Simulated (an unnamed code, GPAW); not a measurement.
# TiBr2 (model structure) sheet: optical absorption

A sheet has no bulk dielectric constant, so the results for TiBr2 (model structure) are given per area. The cell was made here by substitution or stacking, whether or not such a phase is known. The cell is first relaxed with the unnamed code.

Main program and level: GPAW 26.7.0; DFT, LDA, plane-wave PAW (GPAW data sets), scalar-relativistic, RPA, optical limit.

## Step 1: The structure

The cell holds 3 atoms: 2 Br and 1 Ti. Its edges and angles: a = 3.559 Å, b = 3.559 Å, c = 30.302 Å, α = 90.0°, β = 90.0°, γ = 120.0°. All I replaced by Br in a single layer of TiI2. Vacuum lies along c. The height across the vacuum is the one that the program set for its solve, not the one typed.

## Step 2: Relaxation

Spectra hang on bond lengths, so the cell is first brought to its minimum.

This step: DFT, LDA, plane-wave PAW, default files, scalar-relativistic, relaxation (unnamed code).

File input.yaml:

```yaml
crystal:
  lattice:
    - [3.559008295, 2.9e-09, 0.0]
    - [-1.77950415, 3.0821915943, 0.0]
    - [0.0, 0.0, 19.52650579]
  atoms:
    - { symbol: Br, position: [0.0, 0.0, 0.58324962] }
    - { symbol: Br, position: [0.6666666667, 0.3333333333, 0.41675038] }
    - { symbol: Ti, position: [0.3333333333, 0.6666666667, 0.5] }
  periodic: [true, true, false]
kpoints:
  mp_grid: { grid: [7, 7, 1] }
scf:
  occupations: { method: fermi_dirac, width: 0.05 }
hamiltonian:
  xc: lda
output:
  forces: true
  stress: true
relax:
  f_tol: 0.02
  max_steps: 50
  cell: {}
```

Launch:

```
$ dft run input.yaml --threads 1 --pin off --max-ram 4096MiB --backend cpu --events-out ev --progress --plain --runs-dir out
```

Numbers of over 12 decimals in the logs are rounded to 6 here.

Output:

```text
Warning: crystal.periodic: the lattice vector that does not repeat stood 0.000° off the slab's normal, 19.527 Å along it as the deck builds it. The run solves the slab on a vector along the normal, 30.302 Å long, with every atom where it was (on the deck's vector they left 16.28 Å outside them, and the widest stretch free of ions among them is 1.63 Å). A fractional position that the run reports is one of the run's ce [...]
crystal.periodic: the lattice vector that does not repeat stood 0.000° off the slab's normal, 19.527 Å along it as the deck builds it. The run solves the slab on a vector along the normal, 30.302 Å long, with every atom where it was (on the deck's vector they left 16.28 Å outside them, and the widest stretch free of ions among them is 1.63 Å). A fractional position that the run reports is one of the run's cell, which [...]
Engine: dft, aarch64-unknown-linux-gnu
Pseudopotentials: kind: paw
Pseudopotential: Br, paw, valence charge 7, recommended cutoff 420 eV (normal), Br.paw
Pseudopotential: Ti, paw, valence charge 12, recommended cutoff 420 eV (normal), Ti.paw
Functional definition: SPW92
  exchange = slater_x
  correlation = pw_c
Crystal: 3 atoms, lattice volume = 332.402 Å³
Basis set: ecut = 420 eV, 6419 PW (Γ)
Bands: 17, of which v1, the nominal top of the filled ones, is band 13 counted from 1 (12 counted from 0)
Symmetry: 12 space group operations
Space group: P-3m1 (ITA 164), of the structure as read, at distance tolerance 6.9e-5 Å
k-points: 8 of 49
Non-local potential: Br, projectors of the file, l = 0: 2, l = 1: 2, l = 2: 2
Non-local potential: Ti, projectors of the file, l = 0: 3, l = 1: 2, l = 2: 3, l = 3: 1
PAW form: soft (Blöchl's): semilocal exchange-correlation on the pseudo side does not see the compensation charge
PAW frozen core: Br, regenerated for the run's functional, and the local potential with it (the file was generated under x = pbe(κ = 0.804, μ = 0.219515), c = pbe(β = 0.066725))
PAW frozen core: Ti, regenerated for the run's functional, and the local potential with it (the file was generated under x = pbe(κ = 0.804, μ = 0.219515), c = pbe(β = 0.066725))
PAW one-centre angular grid: Br, 110 points (default); XC on 64 Gauss nodes
PAW one-centre angular grid: Ti, 590 points (default); XC on 64 Gauss nodes
Initial density: superposition of atomic densities (neutral atoms: chi_scale 0, normalization atom), corrected by the library's trained network
Initial wavefunctions: pseudopotential atomic-orbital guess
Functional: x = slater, c = lda
SCF iter   1: F=—  HF=-7841.214524 eV  |F-HF|=—  |Δ(HF+E_count)|=         —  Δρ=2.23e-3  dr2=2.42e-2  ethr=1.77e-3  ⟨swp⟩=14.1  Hψ=1291  notcnv=0
preconditioner: auto → LDOS  [insulator: Δε(μ)=0.210 eV  Ē_g=8.293 eV  σ=0.050 eV  W_gap=0.72  n_scr=16 (ndim 8)  ℏωp=8.6 eV  f_vac=0.762  D(μ)=1.92/eV (n_scr^D=8)  ε∞_Penn≈2.1  β→1.0]
SCF iter   2: F=—  HF=-7841.213501 eV  |F-HF|=—  |Δ(HF+E_count)|=   1.02e-3  Δρ=9.28e-4  dr2=7.45e-3  ethr=9.29e-5  ⟨swp⟩=3.6  Hψ=399  notcnv=0
SCF iter   3: F=—  HF=-7841.211555 eV  |F-HF|=—  |Δ(HF+E_count)|=   1.95e-3  Δρ=3.00e-4  dr2=9.00e-4  ethr=2.87e-5  ⟨swp⟩=2.5  Hψ=262  notcnv=0
SCF iter   4: F=—  HF=-7841.211361 eV  |F-HF|=—  |Δ(HF+E_count)|=   1.94e-4  Δρ=7.35e-5  dr2=2.23e-5  ethr=3.46e-6  ⟨swp⟩=3.1  Hψ=250  notcnv=0
SCF iter   5: F=—  HF=-7841.211438 eV  |F-HF|=—  |Δ(HF+E_count)|=   7.72e-5  Δρ=2.85e-5  dr2=1.79e-6  ethr=8.57e-8  ⟨swp⟩=3.0  Hψ=269  notcnv=0
SCF iter   6: F=—  HF=-7841.211438 eV  |F-HF|=—  |Δ(HF+E_count)|=   4.18e-7  Δρ=6.86e-6  dr2=1.89e-7  ethr=6.88e-9  ⟨swp⟩=3.6  Hψ=269  notcnv=0
SCF iter   7: F=-7841.211439 eV  HF=-7841.211439 eV  |F-HF|=7.06e-9  |Δ(HF+E_count)|=   4.53e-7  Δρ=2.56e-6  dr2=1.27e-8  ethr=3.85e-10  ⟨swp⟩=6.9  Hψ=642  notcnv=0
SCF 1 converged in 7 iterations: F = -7841.211439 eV  dr2 = 1.27e-8
  greatest PAW one-centre occupation: 0.999 electrons in one spin orbital (limit 2), on the Ti atom at site 2 (counted from 0), in its partial waves of l = 0
relax step   1: F+E_penalty+E_count = -7841.21143879 eV  Δ(F+E_penalty+E_count) = +0.000e0 eV  max|allowed force component| = 3.520e-1 eV/Å  Δτ_max = 0.0000 Å  P = -3.646 N/m  Ω = 332.402 Å³  fix = [c, alpha, beta]  reactions: c +0.000 N/m  (7 SCF iters, dr2 threshold 1.00e-7 eV, accepted)
Crystal: 3 atoms, lattice volume = 311.967 Å³
Basis set: ecut = 420 eV, 6065 PW (Γ)
Initial density: handed on by an earlier stage of this run
Initial wavefunctions: those handed on with the density
iter 1 solved again at ethr=3.02e-4 eV; its pass at ethr=3.10e-3 eV (dr2=7.86e-2 eV) is discarded
SCF iter   1: F=—  HF=-7841.327618 eV  |F-HF|=—  |Δ(HF+E_count)|=         —  Δρ=2.31e-3  dr2=7.80e-2  ethr=3.02e-4  ⟨swp⟩=2.5  Hψ=1426  notcnv=0
preconditioner: auto → LDOS  [insulator: Δε(μ)=0.207 eV  Ē_g=8.551 eV  σ=0.050 eV  W_gap=0.70  n_scr=16 (ndim 8)  ℏωp=8.9 eV  f_vac=0.762  D(μ)=1.69/eV (n_scr^D=8)  ε∞_Penn≈2.1  β→1.0]
SCF iter   2: F=—  HF=-7841.323187 eV  |F-HF|=—  |Δ(HF+E_count)|=   4.43e-3  Δρ=1.96e-3  dr2=4.00e-2  ethr=3.00e-4  ⟨swp⟩=2.2  Hψ=226  notcnv=0
SCF iter   3: F=—  HF=-7841.313548 eV  |F-HF|=—  |Δ(HF+E_count)|=   9.64e-3  Δρ=3.03e-4  dr2=7.95e-4  ethr=1.54e-4  ⟨swp⟩=3.1  Hψ=317  notcnv=0
SCF iter   4: F=—  HF=-7841.313503 eV  |F-HF|=—  |Δ(HF+E_count)|=   4.47e-5  Δρ=1.10e-4  dr2=3.11e-5  ethr=3.06e-6  ⟨swp⟩=2.9  Hψ=297  notcnv=0
SCF iter   5: F=—  HF=-7841.313582 eV  |F-HF|=—  |Δ(HF+E_count)|=   7.91e-5  Δρ=4.29e-5  dr2=4.68e-6  ethr=1.20e-7  ⟨swp⟩=3.2  Hψ=315  notcnv=0
SCF iter   6: F=—  HF=-7841.313585 eV  |F-HF|=—  |Δ(HF+E_count)|=   2.67e-6  Δρ=1.10e-5  dr2=3.10e-7  ethr=1.80e-8  ⟨swp⟩=3.0  Hψ=257  notcnv=0
SCF iter   7: F=-7841.313585 eV  HF=-7841.313585 eV  |F-HF|=5.00e-8  |Δ(HF+E_count)|=   2.57e-7  Δρ=5.00e-6  dr2=4.73e-8  ethr=1.15e-9  ⟨swp⟩=6.9  Hψ=631  notcnv=0
SCF 2 converged in 7 iterations: F = -7841.313585 eV  dr2 = 4.73e-8
relax step   2: F+E_penalty+E_count = -7841.31358506 eV  Δ(F+E_penalty+E_count) = -1.021e-1 eV  max|allowed force component| = 1.959e-1 eV/Å  Δτ_max = 0.0160 Å  P = -0.834 N/m  Ω = 311.967 Å³  energy of the carried Pulay correction = +1.003e-3 eV  fix = [c, alpha, beta]  reactions: c -0.000 N/m  (7 SCF iters, dr2 threshold 3.00e-7 eV, accepted)
Crystal: 3 atoms, lattice volume = 291.792 Å³
Basis set: ecut = 420 eV, 5777 PW (Γ)
iter 1 solved again at ethr=6.52e-5 eV; its pass at ethr=3.10e-3 eV (dr2=1.69e-2 eV) is discarded
SCF iter   1: F=—  HF=-7841.339064 eV  |F-HF|=—  |Δ(HF+E_count)|=         —  Δρ=2.85e-3  dr2=1.84e-2  ethr=6.52e-5  ⟨swp⟩=3.2  Hψ=1530  notcnv=0
preconditioner: auto → LDOS  [insulator: Δε(μ)=0.190 eV  Ē_g=8.716 eV  σ=0.050 eV  W_gap=0.74  n_scr=16 (ndim 8)  ℏωp=9.2 eV  f_vac=0.755  D(μ)=1.35/eV (n_scr^D=8)  ε∞_Penn≈2.1  β→1.0]
SCF iter   2: F=—  HF=-7841.335731 eV  |F-HF|=—  |Δ(HF+E_count)|=   3.33e-3  Δρ=1.30e-3  dr2=6.80e-3  ethr=6.52e-5  ⟨swp⟩=2.1  Hψ=274  notcnv=0
SCF iter   3: F=—  HF=-7841.333991 eV  |F-HF|=—  |Δ(HF+E_count)|=   1.74e-3  Δρ=3.77e-4  dr2=7.72e-4  ethr=2.62e-5  ⟨swp⟩=2.9  Hψ=333  notcnv=0
SCF iter   4: F=—  HF=-7841.333778 eV  |F-HF|=—  |Δ(HF+E_count)|=   2.13e-4  Δρ=1.35e-4  dr2=5.79e-5  ethr=2.97e-6  ⟨swp⟩=3.1  Hψ=271  notcnv=0
SCF iter   5: F=—  HF=-7841.333833 eV  |F-HF|=—  |Δ(HF+E_count)|=   5.54e-5  Δρ=3.02e-5  dr2=2.07e-6  ethr=2.23e-7  ⟨swp⟩=2.6  Hψ=248  notcnv=0
SCF iter   6: F=-7841.333838 eV  HF=-7841.333838 eV  |F-HF|=4.22e-8  |Δ(HF+E_count)|=   4.40e-6  Δρ=3.68e-6  dr2=3.71e-8  ethr=1.15e-9  ⟨swp⟩=8.0  Hψ=725  notcnv=0
SCF 3 converged in 6 iterations: F = -7841.333838 eV  dr2 = 3.71e-8
relax step   3: F+E_penalty+E_count = -7841.33383780 eV  Δ(F+E_penalty+E_count) = -2.025e-2 eV  max|allowed force component| = 7.907e-2 eV/Å  Δτ_max = 0.0871 Å  P = +0.670 N/m  Ω = 291.792 Å³  energy of the carried Pulay correction = +2.058e-3 eV  fix = [c, alpha, beta]  reactions: c +0.000 N/m  (6 SCF iters, dr2 threshold 3.00e-7 eV, accepted)
[...]
relax step   4: F+E_penalty+E_count = -7841.33943826 eV  Δ(F+E_penalty+E_count) = -5.600e-3 eV  max|allowed force component| = 9.635e-3 eV/Å  Δτ_max = 0.0303 Å  P = -0.138 N/m  Ω = 299.598 Å³  energy of the carried Pulay correction = +1.642e-3 eV  fix = [c, alpha, beta]  reactions: c -0.000 N/m  (5 SCF iters, dr2 threshold 3.00e-7 eV, accepted)
[...]
relax step   5: F+E_penalty+E_count = -7841.33974654 eV  Δ(F+E_penalty+E_count) = -3.083e-4 eV  max|allowed force component| = 3.537e-4 eV/Å  Δτ_max = 0.0044 Å  P = -0.011 N/m  Ω = 298.326 Å³  energy of the carried Pulay correction = +1.709e-3 eV  fix = [c, alpha, beta]  reactions: c -0.000 N/m  (5 SCF iters, dr2 threshold 2.73e-8 eV, accepted)
Initial wavefunctions: pseudopotential atomic-orbital guess (no wavefunctions were taken with the density)
iter 1 solved again at ethr=3.16e-7 eV; its pass at ethr=3.10e-3 eV (dr2=8.23e-5 eV) is discarded
SCF iter   1: F=—  HF=-7841.338245 eV  |F-HF|=—  |Δ(HF+E_count)|=         —  Δρ=5.53e-5  dr2=1.15e-6  ethr=3.16e-7  ⟨swp⟩=6.5  Hψ=1892  notcnv=0
preconditioner: auto → LDOS  [insulator: Δε(μ)=0.124 eV  Ē_g=8.650 eV  σ=0.050 eV  W_gap=0.55  n_scr=16 (ndim 8)  ℏωp=9.1 eV  f_vac=0.757  D(μ)=1.59/eV (n_scr^D=8)  ε∞_Penn≈2.1  β→1.0]
SCF iter   2: F=—  HF=-7841.338238 eV  |F-HF|=—  |Δ(HF+E_count)|=   7.15e-6  Δρ=1.44e-5  dr2=9.69e-7  ethr=4.42e-9  ⟨swp⟩=3.2  Hψ=320  notcnv=0
SCF iter   3: F=—  HF=-7841.338238 eV  |F-HF|=—  |Δ(HF+E_count)|=   2.78e-7  Δρ=4.74e-6  dr2=5.89e-8  ethr=3.73e-9  ⟨swp⟩=2.9  Hψ=272  notcnv=0
SCF iter   4: F=—  HF=-7841.338238 eV  |F-HF|=—  |Δ(HF+E_count)|=   8.84e-8  Δρ=1.30e-6  dr2=7.65e-9  ethr=2.27e-10  ⟨swp⟩=3.4  Hψ=308  notcnv=0
SCF iter   5: F=—  HF=-7841.338238 eV  |F-HF|=—  |Δ(HF+E_count)|=   8.10e-9  Δρ=5.64e-7  dr2=1.13e-9  ethr=2.94e-11  ⟨swp⟩=2.6  Hψ=238  notcnv=0
SCF iter   6: F=—  HF=-7841.338238 eV  |F-HF|=—  |Δ(HF+E_count)|=  1.69e-10  Δρ=1.68e-7  dr2=1.21e-10  ethr=4.33e-12  ⟨swp⟩=3.1  Hψ=295  notcnv=0
SCF iter   7: F=-7841.338238 eV  HF=-7841.338238 eV  |F-HF|=2.46e-11  |Δ(HF+E_count)|=  5.73e-11  Δρ=3.62e-8  dr2=1.91e-12  ethr=1.00e-12  ⟨swp⟩=8.6  Hψ=998  notcnv=0
SCF 6 converged in 7 iterations: F = -7841.338238 eV  dr2 = 1.91e-12
relax step   6: F+E_penalty+E_count = -7841.33823799 eV  Δ(F+E_penalty+E_count) = +1.509e-3 eV  max|allowed force component| = 2.793e-4 eV/Å  Δτ_max = 0.0000 Å  P = -0.016 N/m  Ω = 298.326 Å³  fix = [c, alpha, beta]  reactions: c -0.000 N/m  stress off target by 1.62e-2 N/m on what of the cell is left free  SCF on the basis re-selected at this cell (its energy is not comparable with the rows above)  (7 SCF iters)
basis re-selected at this cell: Δ(F+E_penalty+E_count) = +1.509e-3 eV, ΔP = -0.006 N/m vs the last step (what re-selecting the basis moved, of the pressure what is left beyond the Pulay correction that the steps carried, after the strain that the cell walked since its last selection, with what the two solves' SCF thresholds leave and, on support functions, any second-order correction that the steps lacked; it is no m [...]
SCF converged after 7 iterations
Free energy (F): -7841.338238 eV
Harris-Foulkes:  -7841.338238 eV  (|F-HF|=2.46e-11)
Internal energy: -7841.324567 eV  (E = F + TS)
E sigma→0 (E₀):  -7841.331403 eV
Entropy (-TS):   -0.013671 eV (-4.557 meV/atom)
Fermi energy:    -3.949007 eV
--- Per-component energies (eV) ---
  E_band       = -550.359722
  E_kinetic    = 544.553974
  E_local      = -38910.538149  (includes V_loc(G=0)·N_el)
  E_nonlocal   = 157.818562
  E_hartree    = 19094.313714
  E_xc         = -620.879201
  E_vxc        = -333.659978  (∫ρ·V_xc dr)
  E_paw        = -5321.445355  (= ΣΔE_a)
  E_vpaw       = -197.161635  (= ΣTr[D̂ρ^β])
  E_aug_tail   = 0.000099  (compensation charges beyond the density's cutoff)
  E_ewald      = 17214.112816
  E_core_change = 0.738973  (= ΣΔE_core)
  E_smearing   = -0.013671  (= −TS)
  E_closure    = -0.000000  (closes the sum)
  Σ components = -7841.338238   (vs F -7841.338238, Δ=0.00e0)
--- Forces (eV/Å), atoms counted from 1 ---
  atom   1  Br    -0.00000000    -0.00000000     0.00027926
  atom   2  Br     0.00000000     0.00000000    -0.00027926
  atom   3  Ti    -0.00000000    -0.00000000     0.00000000
  max |Σ_I F_I| component: 8.82e-24 eV/Å
--- 2D stress c σ (N/m, compression-positive) ---
       -0.016211      -0.000000      -0.000000
       -0.000000      -0.016211       0.000000
       -0.000000       0.000000      -0.000000
  P = ½ c Tr σ = -0.0162 N/m
--- Relaxed structure (5 steps of the walk, 5 accepted, 1 SCFs on fresh bases) ---
  F+E_penalty+E_count = -7841.33823799 eV   max|allowed force component| = 2.793e-4 eV/Å   (the final SCF, on the basis selected at the relaxed cell)
  cell:  # Å, volume = 298.3259 Å³
    - [3.371650, 2.741058140083876e-9, 0]
    - [-1.685825, 2.919934, 0]
    - [0, 0, 30.302297]
  atoms:
    - { symbol: Br, position: [0, 0, 0.377334] }
    - { symbol: Br, position: [0.666667, 0.333333, 0.267056] }
    - { symbol: Ti, position: [0.333333, 0.666667, 0.322195] }
```

Elapsed: 13 s, on 1 thread of Arm Neoverse V2, shared host; peak memory 0.43 GiB.

With the open boundary the program solves in a cell lengthened to 30.3 Å along the normal; volumes below are of that cell.

The steps of the relaxation:

| step | energy less that of the first step (eV) | largest force component (eV/Å) | volume (Å³) |
| --- | --- | --- | --- |
| 1 | 0.0000 | 0.3520 | 332.40 |
| 2 | -0.1021 | 0.1959 | 311.97 |
| 3 | -0.1224 | 0.0791 | 291.79 |
| 4 | -0.1280 | 0.0096 | 299.60 |
| 5 | -0.1283 | 0.0004 | 298.33 |
| 6* | -0.1268 | 0.0003 | 298.33 |

Relaxation steps marked * repeat the geometry before them on a plane-wave basis chosen anew for their cell, so energy and pressure can jump there.

The run keeps the 12 symmetry operations that it works with, so distortions that break them were not tested.

| cell as run | before | after | change |
| --- | --- | --- | --- |
| a (Å) | 3.559 | 3.372 | -5.3 % |
| b (Å) | 3.559 | 3.372 | -5.3 % |

The atoms that moved most (Å, along periodic axes as changes of fractional coordinates times the final cell, across vacuum about the mean position):

| atom | dx | dy | dz | length |
| --- | --- | --- | --- | --- |
| Br1 | 0.000 | 0.000 | 0.045 | 0.045 |
| Br2 | 0.000 | 0.000 | -0.045 | 0.045 |

Final coordinates:

```cif
data_structure
_symmetry_space_group_name_H-M 'P 1'
_symmetry_Int_Tables_number 1
_cell_length_a 3.3716
_cell_length_b 3.3716
_cell_length_c 30.3023
_cell_angle_alpha 90.000
_cell_angle_beta 90.000
_cell_angle_gamma 120.000
_cell_volume 298.33
loop_
_atom_site_label
_atom_site_type_symbol
_atom_site_fract_x
_atom_site_fract_y
_atom_site_fract_z
_atom_site_occupancy
Br1 Br 0.00000 0.00000 0.37733 1
Br2 Br 0.66667 0.33333 0.26706 1
Ti3 Ti 0.33333 0.66667 0.32220 1
```

The relaxation ends with a largest force component of 2.8e-4 eV/Å.

(Part 1 of 2 ends here.)

[Machine, clock and banner lines and Python warnings are left out of the logs.]

[Logs are printed without paths, hosts, clocks, repeated set-up lines and the standing remarks that a program may print on its own settings, such as how far it seeks lower states.]

[Hosts, paths, dates, database ids (printed as entryN), source tags and the programs' standing remarks are cut or masked in the printed files.]
